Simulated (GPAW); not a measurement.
# The G₀W₀ band gap of KCl from the self-energy at its two band edges

The energy needed to take an electron out of the valence band of KCl and put another, far away, into the conduction band sets the sum of the barriers that electrons and holes meet when they are injected from a metal into this insulator. The Kohn-Sham gap of the PBE functional is generally too small for that purpose. The correction can be worked by hand once a few matrix elements at the band edges are known.

## From the self-energy to a shifted level

An added electron or hole obeys an equation like the Kohn-Sham one, with the local potential $V^{xc}$ replaced by a non-local, energy-dependent self-energy $\Sigma(E)$. We treat the difference $\Sigma-V^{xc}$ to first order and keep the Kohn-Sham orbitals. For a state of Kohn-Sham energy $\varepsilon$ this gives

$$E=\varepsilon+\langle\Sigma(E)-V^{xc}\rangle .$$

In G₀W₀, $\Sigma$ is built once from the Kohn-Sham states, as the product of their Green function and the screened interaction, without self-consistency.

The unknown $E$ stands on both sides, so we expand $\Sigma$ linearly about $\varepsilon$, with slope $\Sigma'$:

$$E-\varepsilon=\Delta+\Sigma'(E-\varepsilon),\qquad \Delta=\Sigma^x+\Sigma^c(\varepsilon)-V^{xc},$$

$$E=\varepsilon+Z\Delta,\qquad Z=\frac{1}{1-\Sigma'} .$$

Here $\Sigma^x$ is bare exchange, which doesn't depend on energy, and $\Sigma^c$ is the correlation part, which carries the screening. Near the gap $\Sigma^c$ is a sum of terms $|a_i|^2/(E-E_i)$ whose poles $E_i$ lie well away. The derivative of each term is negative, hence $\Sigma'<0$ and $0<Z<1$.

The last approximation concerns the screening. The frequency dependence of each element of the inverse dielectric matrix is represented by a single plasmon pole, fitted at zero and at one imaginary frequency.

## The two band edges of KCl

The crystal has the rock-salt structure. The starting structure of one or more of the runs came from the Crystallography Open Database.

| quantity | symbol | value | unit | origin |
| --- | --- | --- | --- | --- |
| origin of the cell | $\text{cell}$ | measured (diffraction) | – | structure |
| k-point mesh of the calculation | $\mathbf{k}$ | 4×4×4 | – | setting of the run |
| bands in the sums | $N_b$ | 341 | – | setting of the run |
| cutoff of the screening | $E^\chi$ | 180 | eV | setting of the run |
| frequency treatment | $\omega$ | Godby-Needs plasmon pole | – | setting of the run |
| k-point of the valence-band top (fractional) | $\mathbf{k}_v$ | (0, 0, 0) | – | computed [1] |
| Kohn-Sham level, valence-band top | $\varepsilon_v$ | −0.329 | eV | computed [1] |
| exchange self-energy, valence-band top | $\Sigma^x_v$ | −20.768 | eV | computed [1] |
| correlation self-energy at the Kohn-Sham level, valence-band top | $\Sigma^c_v$ | 1.713 | eV | computed [1] |
| exchange-correlation potential, valence-band top | $V^{xc}_v$ | −16.355 | eV | computed [1] |
| renormalisation factor, valence-band top | $Z_v$ | 0.816 | – | computed [1] |
| k-point of the conduction-band bottom (fractional) | $\mathbf{k}_c$ | (0, 0, 0) | – | computed [1] |
| Kohn-Sham level, conduction-band bottom | $\varepsilon_c$ | 4.865 | eV | computed [1] |
| exchange self-energy, conduction-band bottom | $\Sigma^x_c$ | −4.229 | eV | computed [1] |
| correlation self-energy at the Kohn-Sham level, conduction-band bottom | $\Sigma^c_c$ | −2.948 | eV | computed [1] |
| exchange-correlation potential, conduction-band bottom | $V^{xc}_c$ | −7.907 | eV | computed [1] |
| renormalisation factor, conduction-band bottom | $Z_c$ | 0.878 | – | computed [1] |
| gap on the mesh from a smaller basis (120 bands, screening cutoff 90 eV), to show the drift | $E_g^{small}$ | 7.840 | eV | computed [1] |

[1] Computed: GPAW 26.7.0, G0W0 on PBE, plane waves, PAW.

The single levels depend on the zero of the potential; their difference doesn't. The Kohn-Sham gap is

$$E_g^{KS}=\varepsilon_c-\varepsilon_v=4.865-(-0.329)=5.194\ \text{eV}.$$

The corrections before renormalisation are

$$\Delta_v=-20.768+1.713-(-16.355)=-2.700\ \text{eV},$$

$$\Delta_c=-4.229-2.948-(-7.907)=0.730\ \text{eV}.$$

The valence top moves down and the conduction bottom moves up. With the factors $Z$, the gap opens by

$$\delta E_g=Z_c\Delta_c-Z_v\Delta_v=0.878\times0.730-0.816\times(-2.700)=2.844\ \text{eV},$$

of which about three quarters comes from the valence edge. The quasiparticle gap is then

$$E_g^{GW}=E_g^{KS}+\delta E_g=5.194+2.844=8.038\ \text{eV}.$$

A shift found on a coarse mesh is usually carried to the band edges of a dense path as a rigid "scissors" displacement. In KCl both edges lie at $\Gamma$, which belongs to the mesh, so that step leaves the gap as it is.

## What the renormalisation does

The slope at the valence edge follows from $Z_v$:

$$\Sigma'_v=1-\frac{1}{Z_v}=1-\frac{1}{0.816}=-0.225 .$$

It is a pure number, eV per eV. As the level sinks by about 2.2 eV, the self-energy rises by about 0.5 eV and takes back that much of the initial $-2.7$ eV, which is consistent with the shift assumed. Without this feedback the gap would be

$$E_g^{Z=1}=E_g^{KS}+\Delta_c-\Delta_v=5.194+0.730-(-2.700)=8.624\ \text{eV},$$

or 0.586 eV larger.

## Exchange against screening

If bare exchange alone replaces $V^{xc}$, still with the PBE orbitals, the gap becomes

$$E_g^x=5.194+[-4.229-(-7.907)]-[-20.768-(-16.355)]=13.29\ \text{eV}.$$

The share of this opening that survives is

$$f=\frac{\delta E_g}{E_g^x-E_g^{KS}}=\frac{2.844}{13.29-5.194}=0.351 .$$

Screening does most of the closing. The crystal polarises around an added hole or electron and lowers the cost of either, so $\Sigma^c$ is positive at the valence top and negative at the conduction bottom. Together the two shifts remove $1.713+2.948=4.661$ eV. The rest of the reduction is the renormalisation found above.

| step | symbol | value | unit |
| --- | --- | --- | --- |
| Kohn-Sham gap on the mesh | $E_g^{KS}$ | 5.194 | eV |
| unrenormalised correction, valence | $\Delta_v$ | −2.700 | eV |
| unrenormalised correction, conduction | $\Delta_c$ | 0.730 | eV |
| opening of the gap | $\delta E_g$ | 2.844 | eV |
| quasiparticle gap on the mesh | $E_g^{GW}$ | 8.038 | eV |
| gap with bare exchange alone | $E_g^x$ | 13.29 | eV |
| share of the exchange opening that survives | $f$ | 0.351 | – |
| slope of the self-energy at the valence edge | $\Sigma'_v$ | −0.225 | – |
| gap with Z set to one | $E_g^{Z=1}$ | 8.624 | eV |

## Against the full frequency dependence

| quantity | model | reference value | unit | model less reference |
| --- | --- | --- | --- | --- |
| gap on the mesh, against the same calculation with full frequency dependence | 8.038 | 8.143 (a) | eV | −0.11 |

(a) Full calculation, as in [1].

The reference is another computed gap, from the same G₀W₀ calculation with the plasmon pole replaced by the full frequency dependence. The plasmon-pole gap is 0.105 eV too small, a little over one per cent. Since only the frequency treatment differs, the miss belongs to it. The comparison doesn't test the orbitals, the basis or the linearisation, which both calculations share.

The full-frequency calculation shows that nearly all of the miss sits at the valence top. There the plasmon pole makes $\Sigma^c$ too positive by about 0.08 eV and $Z$ slightly too small, and both leave the level too high. At the conduction bottom the small errors in $\Sigma^c$ and $Z$ cancel. A plausible origin, though a conjecture, is that excitations from the chlorine 3p and potassium 3p shells lie at well-separated energies, which one pole must average.

## How far the gap itself can be trusted

The basis is a source of doubt about as large as the plasmon pole. With 120 bands and a screening cutoff of 90 eV the gap is 7.840 eV, so the larger basis has raised it by about 0.2 eV. Two points don't fix the limit, but a calculation extrapolated to a complete basis puts the gap roughly 0.1 eV higher still. The finite mesh matters little: in the smaller basis, a finer mesh changes the gap by less than 0.01 eV. The atomic data sets weren't built for high empty states, which also limits the absolute accuracy.

For the real crystal the PBE starting point matters too. Its small gap makes the screening too strong, and G₀W₀ on PBE commonly falls short of measured gaps in wide-gap ionic crystals. Lattice vibrations, which the calculation leaves out, act the other way: they lower the real gap even at low temperature. Agreement with the full-frequency gap to 0.1 eV is therefore not an accuracy of 0.1 eV for KCl.

## Range of validity

- **Temperature.** The formula describes a rigid lattice. Thermal expansion and electron-phonon coupling shift the edges as the crystal warms, and an electron-phonon self-energy must be added.
- **Size.** It holds for the bulk. In films a few layers thick or in small clusters, confinement and the weaker screening outside change the gap, and $\Sigma$ must be computed for that geometry.
- **Doping.** It holds for the pure insulator. Dense free carriers would add metallic screening, and colour centres bring localised levels that need a defect calculation.
- **Coupling.** The linear expansion needs a shift small compared with the distance to the poles of $\Sigma$; nearer to them the full equation in $E$ must be solved. Holes in KCl trap themselves by distorting the lattice, and the relaxed hole is then a polaron outside this band picture. Optical absorption starts below the quasiparticle gap because electron and hole bind, which calls for the Bethe-Salpeter equation.

Measured cost of this study's runs, whether or not they are used above (GPAW, PBE, KCl, 2 atoms, cutoff 450 eV), all on 4 MPI ranks of Arm Neoverse V1, shared host:

| run | k-mesh | bands | screening cutoff | frequencies | wall time |
| --- | --- | --- | --- | --- | --- |
| SCF | 6×6×6 | – | – | – | 7.2 s |
| bands | – | – | – | – | 10 s |
| states at fixed density | 4×4×4 | 745 | – | – | 13 s |
| G0W0 | 4×4×4 | 120 | 90 eV | plasmon pole | 26 s |
| G0W0 | 4×4×4 | 341 | 180 eV | plasmon pole | 2 min |
| G0W0 | 4×4×4 | – | 300 eV | plasmon pole | 25 min |
| G0W0 | 4×4×4 | 341 | 180 eV | full frequency | 6.6 min |
| states at fixed density | 6×6×6 | 130 | – | – | 18 s |
| G0W0 | 6×6×6 | 120 | 90 eV | plasmon pole | 1.9 min |

Each time is that of one step. Some steps read the files of earlier runs, which need not all be listed here.
